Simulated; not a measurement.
## NaNiO2: Hubbard U from linear response

Wanted: U for Ni in NaNiO2 without fitting to experiment.

Main program and level: unnamed code; functionals named at each step; plane waves, collinear spin, no spin–orbit coupling.

Most raw output is cut from this account.

In doubt: warnings of the run leave room for a lower electronic state (in some of the runs), so energies may not be the lowest and differences between runs may mislead.

## Step 1: Set-up

Symmetry: C2/m, No. 12, monoclinic system. Conventional cell: a = 5.330 Å, b = 2.860 Å, c = 5.590 Å, α = 90.00°, β = 110.50°, γ = 90.00°. Nearest to Na lie 6 O at 2.29 to 2.34 Å. Nearest to Ni lie 6 O at 1.95 to 2.17 Å. Nearest to O lie 3 Ni at 1.95 to 2.17 Å and 3 Na at 2.29 to 2.34 Å. Farther neighbours and most contacts between anions are not listed.

## Step 2: The magnetic state

The response depends on the magnetic state, so a state is chosen first, with a typed U.

3 starts were run under PBE with U = 6.12 eV on Ni d; the lowest per atom is taken, and its run is shown. Energies are taken at zero occupation width.

Contents of input.yaml:

```yaml
crystal:
  lattice:
    - [5.33, -2.86, 0.0]
    - [5.33, 0.0, 0.0]
    - [-1.957659261, 0.0, 5.235997538]
  atoms:
    - { symbol: Na, position: [0.0, 0.5, 0.5] }
    - { symbol: Na, position: [0.5, 0.5, 0.5] }
    - { symbol: Ni, position: [0.0, 0.0, 0.0], spin: 2.0 }
    - { symbol: Ni, position: [0.5, 0.0, 0.0], spin: -2.0 }
    - { symbol: O, position: [0.0, 0.278, 0.795] }
    - { symbol: O, position: [0.5, 0.278, 0.795] }
    - { symbol: O, position: [0.0, 0.722, 0.205] }
    - { symbol: O, position: [0.5, 0.722, 0.205] }
magnetization:
  spin_polarized: true
kpoints:
  mp_grid: { grid: [10, 10, 5] }
hamiltonian:
  xc: pbe
  hubbard: { sites: [{ species: Ni, l: d, u_eff: 6.12 }] }
scf:
  occupations: { method: fermi_dirac, width: 0.05 }
output:
  eigenvalues: true
```

Command:

```sh
$ dft run input.yaml --threads 2 --pin off --max-ram 5120MiB --backend cpu --events-out ev --progress --plain --runs-dir out
```

Elapsed: 2.1 min, on 2 threads of Arm Neoverse N1, shared host; peak memory 1.6 GiB; 4.1 min of CPU time.

| start | atoms | final state | energy (meV an atom) |
| --- | --- | --- | --- |
| parallel + | 4 | ferromagnetic | 0.4 |
| compensated q=(0,0,1/2) +− | 8 | antiferromagnetic | 1.1 |
| compensated q=(1/2,1/2,0) +− | 8 | antiferromagnetic | 0.0 |

Spin moment in the sphere by atom:

| atom | spin moment in the sphere (μB) |
| --- | --- |
| Na1 | 0.00 |
| Na2 | 0.00 |
| Ni3 | 1.21 |
| Ni4 | -1.21 |
| O5 | 0.21 |
| O6 | -0.21 |
| O7 | 0.21 |
| O8 | -0.21 |

Spin density of the compensated q=(0,0,1/2) +− start:

Spin density in the ac plane at fractional y = 0.000, with atoms of Ni within 0.2 Å of it.

Ten even steps from '_' (-3.9 e/Å³) to '@' (3.9 e/Å³), each cell a mean:
```
####**++++++========++++++++****
++++++++++============++++++++++
++++====================++++==++
======================++++++++==
==================++++++++++++==
==============++++++++++++++++++
++++++============++++++++++++++
++++++========++++++++++++++++++
++++++====++++++++++++++++++++++
==========++++++++++++++++++====
==============++++++++==========
__..--========++++++========--..
::::--======++++++++========----
==========++++++++++++==========
====++++++++++++++++++++====++==
++++++++++++++++++++++========++
++++++++++++++++++============++
++++++++++++++==================
======++++++++++++==============
======++++++++==================
======++++======================
++++++++++==================++++
++++++++++++++========++++++++++
@@%%**++++++++======++++++++**%%
```
Columns run along a (3.0 Å), rows up along c (11.2 Å). Atoms in or near the plane, at fractional coordinates: Ni at (0.00, 0.00), Ni at (0.00, 0.50).

## Step 3: PBE, one cell

The cheapest recipe shifts the site in the one cell.

Edit input.yaml of step 2 so:

```diff
@@ -8,4 +8,4 @@
     - { symbol: Na, position: [0.5, 0.5, 0.5] }
-    - { symbol: Ni, position: [0.0, 0.0, 0.0], spin: 2.0 }
-    - { symbol: Ni, position: [0.5, 0.0, 0.0], spin: -2.0 }
+    - { symbol: Ni, position: [0.0, 0.0, 0.0], spin: 1.3 }
+    - { symbol: Ni, position: [0.5, 0.0, 0.0], spin: -1.3 }
     - { symbol: O, position: [0.0, 0.278, 0.795] }
@@ -17,6 +17,6 @@
 kpoints:
-  mp_grid: { grid: [10, 10, 5] }
+  mp_grid: { grid: [7, 7, 4] }
 hamiltonian:
   xc: pbe
-  hubbard: { sites: [{ species: Ni, l: d, u_eff: 6.12 }] }
+  hubbard: { sites: [{ species: Ni, l: d, u_eff: linear-response }] }
 scf:
```

Elapsed: 2.9 min, on 2 threads; peak memory 1.5 GiB.

The response of each shell:

| site | electrons | χ₀ (1/eV) | χ (1/eV) | U (eV) |
| --- | --- | --- | --- | --- |
| Ni3 | 8.285 | -0.3899 | -0.09661 | 7.74 |
| Ni4 | 8.285 | -0.3899 | -0.09661 | 7.74 |

For Ni3 the on-site elements alone give 1/χ₀ − 1/χ = 7.79 eV, the inverses of the full matrices 7.58 eV, and the program reports 7.74 eV, after an interpolation towards a dense mesh that it makes on unshifted meshes and on single cells of several shells. The state, moments and gap printed next belong to the closing SCF at this U.

Numbers from this step:

- magnetization: 0 μB
- final state: antiferromagnetic
- largest moment: 1.376 μB

U on Ni is 7.74 eV. All images of the site are shifted together here, so the value is not converged.

## Step 4: PBE, q-mesh 2×4×1

A mesh of wavevectors stands for a supercell in which the shifted site is farther from its images.

Edit input.yaml of step 3 so:

```diff
@@ -17,6 +17,8 @@
 kpoints:
-  mp_grid: { grid: [7, 7, 4] }
+  mp_grid: { grid: [8, 8, 4] }
 hamiltonian:
   xc: pbe
-  hubbard: { sites: [{ species: Ni, l: d, u_eff: linear-response }] }
+  hubbard:
+    sites: [{ species: Ni, l: d, u_eff: linear-response }]
+    lr: { qmesh: [2, 4, 1] }
 scf:
```

The job ended after 19 min (2 threads; peak memory 2.9 GiB).

The run was stopped unfinished when the time set aside for it ran out, so what it printed is not taken as a result.

## Step 5: PBE, one cell, from U = 15 eV

This input is changed on purpose, to see how the response run answers a poor choice.

Edit input.yaml of step 4 so:

```diff
@@ -17,3 +17,3 @@
 kpoints:
-  mp_grid: { grid: [8, 8, 4] }
+  mp_grid: { grid: [10, 10, 5] }
 hamiltonian:
@@ -21,6 +21,6 @@
   hubbard:
-    sites: [{ species: Ni, l: d, u_eff: linear-response }]
-    lr: { qmesh: [2, 4, 1] }
+    sites: [{ species: Ni, l: d, u_eff: linear-response, starting_u: 15.0 }]
 scf:
   occupations: { method: fermi_dirac, width: 0.05 }
+  max_iter: 100
 output:
```

It took 5.9 min on 2 threads; peak memory 1.6 GiB.

The SCF loop closed, but a setting was changed on purpose, so the numbers serve as a test and not as the result.

The fault put into the input: a starting U far too large.

It printed U = 7.31 eV for Ni.

## Step 6: PBE, shifted q-mesh 2×4×1

A mesh of wavevectors stands for a supercell in which the shifted site is farther from its images; shifted off q = 0, it leaves out the wavevector at which all images move together.

Edit input.yaml of step 5 so:

```diff
@@ -17,3 +17,3 @@
 kpoints:
-  mp_grid: { grid: [10, 10, 5] }
+  mp_grid: { grid: [8, 8, 4] }
 hamiltonian:
@@ -21,6 +21,6 @@
   hubbard:
-    sites: [{ species: Ni, l: d, u_eff: linear-response, starting_u: 15.0 }]
+    sites: [{ species: Ni, l: d, u_eff: linear-response }]
+    lr: { qmesh: [2, 4, 1], qmesh_shift: [0.5, 0.5, 0.5] }
 scf:
   occupations: { method: fermi_dirac, width: 0.05 }
-  max_iter: 100
 output:
```

Elapsed: 16 min, on 2 threads; peak memory 2.9 GiB.

The run was stopped unfinished when the time set aside for it ran out, so what it printed is not taken as a result.

## Step 7: PBE, one cell, self-consistent

The one-shot value comes from a state without U, which may be far from the corrected one. Cycling feeds each U back until it stands.

Edit input.yaml of step 6 so:

```diff
@@ -17,3 +17,3 @@
 kpoints:
-  mp_grid: { grid: [8, 8, 4] }
+  mp_grid: { grid: [7, 7, 4] }
 hamiltonian:
@@ -21,4 +21,4 @@
   hubbard:
-    sites: [{ species: Ni, l: d, u_eff: linear-response }]
-    lr: { qmesh: [2, 4, 1], qmesh_shift: [0.5, 0.5, 0.5] }
+    sites: [{ species: Ni, l: d, u_eff: self-consistent }]
+    lr: { max_cycles: 12 }
 scf:
```

Run time: 4.8 min. Hardware: 2 threads; peak memory 1.4 GiB; 9.6 min of CPU time.

U by cycle:

| cycle | U put in (eV) | largest change (eV) |
| --- | --- | --- |
| 1 | 0 | 7.7 |
| 2 | 7.74 | 0.25 |
| 3 | 7.48 | 4.6e-4 |

Site by site:

| site | electrons | χ₀ (1/eV) | χ (1/eV) | U (eV) |
| --- | --- | --- | --- | --- |
| Ni3 | 8.183 | -0.1549 | -0.07173 | 7.48 |
| Ni4 | 8.183 | -0.1549 | -0.07173 | 7.48 |

For Ni3 the on-site elements alone give 1/χ₀ − 1/χ = 7.48 eV, the inverses of the full matrices 7.48 eV, and the program reports 7.48 eV. The state, moments and gap printed next belong to the closing SCF at this U.

Numbers from this step:

```
magnetization  : 0 μB
final state    : antiferromagnetic
largest moment : 1.354 μB
```

U on Ni is 7.48 eV here against 7.74 eV (-3 %) in the run that differs in self-consistency alone (PBE, one cell), at 1.6 times its CPU time. Both come from one cell, whose images are shifted too.

## Step 8: Side by side

8 further runs (PBE, q-mesh 2×4×1, with V, PBE, q-mesh 2×4×1, with ligand U, PBE, q-mesh 2×4×1, all-electron-atomic projectors and PBE, q-mesh 2×4×1, ortho-atomic projectors) did not converge, ran out of time or were refused, and are not shown.

| run | k-mesh | state of the response | U(Ni) (eV) | largest moment at that U (μB) | CPU time |
| --- | --- | --- | --- | --- | --- |
| PBE, one cell | 7×7×4 | chosen order | 7.74 | 1.38 | 5.8 min |
| PBE, one cell, self-consistent | 7×7×4 | chosen order | 7.48 | 1.35 | 9.6 min |

## Step 9: Results

| Property | Result |
| --- | --- |
| U(Ni), self-consistent (one cell) | 7.48 eV |
| range of U(Ni) over these recipes | 7.48 to 7.74 eV |

What this shows: Linear response puts U for Ni in NaNiO2 at 7.7 eV (PBE, one cell), and the recipes tried spread from 7.5 to 7.7 eV. On one cell a shifted site acts on its own images, and only a mesh of wavevectors or a supercell can show how far that value is converged. Iterating U to self-consistency took 3 cycles and ends at 7.48 eV, against 7.74 eV in one shot on the same sampling. The magnetic states on which the responses were measured: chosen order; 3 starts finished among the 3 run to choose the order.

[Logs and program files are shortened in this print: banners, set-up blocks, solver, clock and traceback lines can be left out without a mark of their own.]

[Logs are printed without paths, hosts, clocks, repeated set-up lines and the standing remarks that a program may print on its own settings, such as how far it seeks lower states.]

[Hosts, paths, dates, database ids (printed as entryN), source tags and the programs' standing remarks are cut or masked in the printed files.]

[Where a cell is said to come from a database of computed structures, the database is the Materials Project.]
